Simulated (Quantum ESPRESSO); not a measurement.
# Monolayer P, strain +4 %: surface electronic structure, part 5 of 5

How far below the vacuum do the levels of monolayer P, strain +4 % lie, and where along the normal do they sit?

Quantum ESPRESSO 7.5; DFT, PBEsol, plane waves, ultrasoft GBRV pseudopotentials, scalar-relativistic.

So far: The starting structure; Relaxation; Self-consistent run; Planar potential and vacuum level; Projected DOS and spectra; Bands by layer.

## Step 6: Bands by layer (continued)

A(k,E), top over k along the path and E. Zero: valence-band maximum.

Values in eV⁻¹, 12 rows by 16 columns, each cell a mean:
```
0.374 0.109 0.049 0.053 0.079 0.165 0.159 0.259 0.348 0.310 0.193 0.113 0.274 0.378 0.401 0.418
0.095 0.237 0.117 0.094 0.128 0.086 0.233 0.177 0.210 0.140 0.315 0.361 0.267 0.167 0.162 0.091
0.214 0.187 0.293 0.258 0.254 0.257 0.237 0.287 0.205 0.175 0.065 0.048 0.028 0.025 0.062 0.206
0.044 0.067 0.096 0.203 0.119 0.062 0.054 0.048 0.065 0.037 0.024 0.023 0.018 0.017 0.019 0.033
0.050 0.126 0.206 0.178 0.196 0.208 0.081 0.027 0.028 0.045 0.067 0.070 0.044 0.034 0.042 0.032
0.122 0.180 0.189 0.164 0.159 0.165 0.224 0.156 0.187 0.350 0.373 0.376 0.368 0.299 0.212 0.169
0.248 0.164 0.091 0.102 0.079 0.065 0.165 0.336 0.270 0.065 0.040 0.039 0.063 0.138 0.193 0.176
0.345 0.191 0.058 0.036 0.064 0.112 0.149 0.141 0.188 0.147 0.031 0.025 0.136 0.236 0.251 0.387
0.041 0.167 0.262 0.199 0.144 0.103 0.062 0.042 0.039 0.129 0.193 0.154 0.119 0.030 0.094 0.046
0.011 0.020 0.061 0.177 0.254 0.207 0.152 0.122 0.122 0.145 0.214 0.257 0.097 0.097 0.065 0.011
0.006 0.018 0.114 0.111 0.086 0.112 0.031 0.015 0.015 0.023 0.028 0.033 0.113 0.077 0.010 0.006
0.004 0.088 0.038 0.012 0.012 0.036 0.052 0.005 0.005 0.007 0.008 0.009 0.011 0.009 0.005 0.004
```
Columns: k along the path (Å⁻¹) from 0 to 3.20; rows upwards: E (eV) from -7.30 to 3.77.

A(k,E), middle over k along the path and E. Zero: valence-band maximum.

Ten even steps from '0' (0.005 eV⁻¹) to '9' (0.744 eV⁻¹), each cell a mean:
```
431000001431212222147586544434
542122212442131035662136632355
124433354114212231266676686211
011222336214523311753311113521
333453233542475437410000000133
123444541123223453000000000001
000011210000000000000000000000
001002333210000000000000000000
023222111232000000000000000110
431321000013310012333332113664
722201111122342254321123443348
353111110001347621000000111112
565211011001245510000000135545
965210001112343452000001553469
246742110124310125300015200152
001476554431111111442252000420
000024556312345432247720003300
000001224776667788777741134000
000003444433321111211145541000
000021100010000000000001100000
000210000001000000000000000000
002100000000000000000000000000
```
Columns: k along the path (Å⁻¹) from 0 to 3.20; rows upwards: E (eV) from -7.30 to 3.77.

Peaks of A(k,E) at the labelled points: for each region the eleven nearest the zero at most, each over 6 % of that point's highest, and the highest may be left out; weight and spread sum the levels within three half widths or 0.3 eV, so near peaks share levels. Peaks of the spectral function, the first 40 of 68 rows:

```csv
point,weight on,E (eV),A (1/eV),weight near the peak,rms spread of levels (eV)
X,total,-2.92,4.889,4,0.113
X,total,-1.38,3.315,2,0
X,total,1.46,3.288,2,0
X,total,3.12,3.532,2,0
X,total,3.76,3.515,2,0
X,top,-2.82,0.851,0.597,0.091
X,top,-1.38,0.307,0.18,0
X,top,1.46,0.424,0.257,0
X,top,3.12,0.344,0.163,0
X,top,3.76,0.873,0.528,0
X,middle,-2.88,0.955,0.771,0.113
X,middle,-1.38,0.982,0.602,0
X,middle,1.46,0.404,0.243,0
X,middle,3.12,0.564,0.33,0
X,middle,3.76,0.389,0.211,0
Γ,total,-5.54,1.744,1,0
Γ,total,-4.46,2.939,3,0.278
Γ,total,-3.92,2.038,2,0.242
Γ,total,-2.18,1.79,1,0
Γ,total,-1.46,1.794,1,0
Γ,total,0,1.803,1,0
Γ,total,1.02,2.749,2,0.1
Γ,total,1.88,1.889,1,0
Γ,total,2.82,1.775,1,0
Γ,top,-5.54,0.312,0.184,0
Γ,top,-4.52,0.384,0.265,0.085
Γ,top,-2.18,0.164,0.083,0
Γ,top,-1.44,0.306,0.177,0
Γ,top,0,0.396,0.229,0
Γ,top,1.1,0.512,0.352,0.09
Γ,top,1.88,0.189,0.089,0
Γ,top,2.8,0.098,0.043,0
Γ,middle,-5.54,0.494,0.295,0
Γ,middle,-4.4,0.563,0.557,0.255
Γ,middle,-3.92,0.447,0.508,0.241
Γ,middle,-2.18,0.172,0.092,0
Γ,middle,-1.46,0.147,0.074,0
Γ,middle,0,0.4,0.231,0
Γ,middle,0.94,0.465,0.32,0.094
Γ,middle,1.88,0.329,0.174,0
```

States with weight above 0.08 nearest the zero at X of the zone, within the window kept, -7.5 to 3.8 eV (levels that the program groups as degenerate share a row):

```
E (eV)  weight, total  weight, top  weight, middle
 -3.04           2.00         0.12            0.36
 -2.81           2.00         0.48            0.41
 -1.38           2.00         0.18            0.60
  1.46           2.00         0.26            0.24
  3.12           2.00         0.16            0.33
  3.76           2.00         0.53            0.21
```

States with weight above 0.08 nearest the zero at Γ of the zone, within the window kept, -7.5 to 3.8 eV (levels that the program groups as degenerate share a row):

| E (eV) | weight, total | weight, top | weight, middle |
| --- | --- | --- | --- |
| -4.56 | 1.00 | 0.16 | 0.05 |
| -4.39 | 1.00 | 0.10 | 0.28 |
| -3.90 | 1.00 | 0.05 | 0.23 |
| -2.17 | 1.00 | 0.08 | 0.09 |
| -1.44 | 1.00 | 0.18 | 0.07 |
| 0.00 | 1.00 | 0.23 | 0.23 |
| 0.92 | 1.00 | 0.10 | 0.21 |
| 1.12 | 1.00 | 0.25 | 0.11 |
| 1.89 | 1.00 | 0.09 | 0.17 |
| 2.82 | 1.00 | 0.04 | 0.27 |

States with weight above 0.08 nearest the zero at Y of the zone, within the window kept, -7.5 to 3.8 eV (levels that the program groups as degenerate share a row):

| E (eV) | weight, total | weight, top | weight, middle |
| --- | --- | --- | --- |
| -4.87 | 2.00 | 0.14 | 0.62 |
| -2.71 | 2.00 | 0.22 | 0.37 |
| -1.99 | 2.00 | 0.43 | 0.46 |
| 1.30 | 2.00 | 0.25 | 0.39 |
| 2.17 | 2.00 | 0.24 | 0.28 |
| 3.70 | 2.00 | 0.48 | 0.19 |

States with weight above 0.08 nearest the zero at S of the zone, within the window kept, -7.5 to 3.8 eV (levels that the program groups as degenerate share a row):

```
E (eV)  weight, total  weight, top  weight, middle
 -4.88           2.00         0.22            0.42
 -4.66           2.00         0.23            0.37
 -1.14           2.00         0.48            0.29
  2.40           2.00         0.45            0.47
```

## Step 7: Summary of results

```
ionisation potential          : 5.05 eV
electron affinity (Kohn–Sham) : 4.13 eV
```

**Reading.** The valence top of monolayer P, strain +4 % lies 5.05 eV below the vacuum and the lowest empty level 4.13 eV. The gap on the path is direct at Γ. At 21.2 eV the valence spectrum has its highest listed peaks within 10.8 eV at 1.4 eV (P 3p), 3.2 eV (P 3p), 3.8 eV (P 3p), 4.9 eV (P 3p) and 5.5 eV (P 3p). At 1486.7 eV the valence spectrum has its highest listed peaks within 14.8 eV at 1.4 eV (P 3p), 3.2 eV (P 3p), 9.3 eV (P 3s), 12.2 eV (P 3s) and 12.9 eV (P 3s). The shell named is the one with most of the intensity, cross sections included, not always the one with most states there. In the main run, from 1486.7 eV towards hard X-rays the P 3s share grows by 22 points, as its cross section falls more slowly with photon energy than those of the shells it gains on. The strain counts from the parent's lattice, not from this functional's own. The affinity uses the Kohn–Sham gap, which is too small, so the true affinity is lower and the true ionisation potential usually higher.

Wall times in the study that this comes from, which may hold more runs than are used here (P, 4 atoms, cutoff 544.2 eV), on shared hosts:

| program | run | level | k-mesh | hardware | wall time |
| --- | --- | --- | --- | --- | --- |
| Quantum ESPRESSO's pw.x | relaxation of atoms | PBEsol+D3(BJ) | 6×6×1 | 4 MPI ranks of Intel Xeon at 2.70GHz | 1.9 min |
| Quantum ESPRESSO's pw.x | SCF | PBEsol | 6×8×1 | 4 MPI ranks of Intel Xeon at 2.70GHz | 26 s |
| Quantum ESPRESSO's pp.x and average.x | post-processing | PBEsol | 6×8×1 | 1 thread of Intel Xeon at 2.70GHz | 3.5 s |
| Quantum ESPRESSO's projwfc.x | projections | PBEsol | 6×8×1 | 4 MPI ranks of Intel Xeon at 2.70GHz | 1.8 s |
| Quantum ESPRESSO's pw.x | bands at fixed density | PBEsol | – | 4 MPI ranks of Intel Xeon at 2.70GHz | 63 s |

Each time is that of one step. Some steps read the files of earlier runs, which need not all be listed here.

[Logs are printed without paths, hosts, clocks, repeated set-up lines and the standing remarks that a program may print on its own settings, such as how far it seeks lower states.]

[Hosts, paths, dates, database ids (printed as entryN), source tags and the programs' standing remarks are cut or masked in the printed files.]

[Maps of the electrostatic potential energy from the unnamed code leave out the sawtooth potential of an applied field or a dipole correction, so their vacuum need not be flat; work functions include it.]
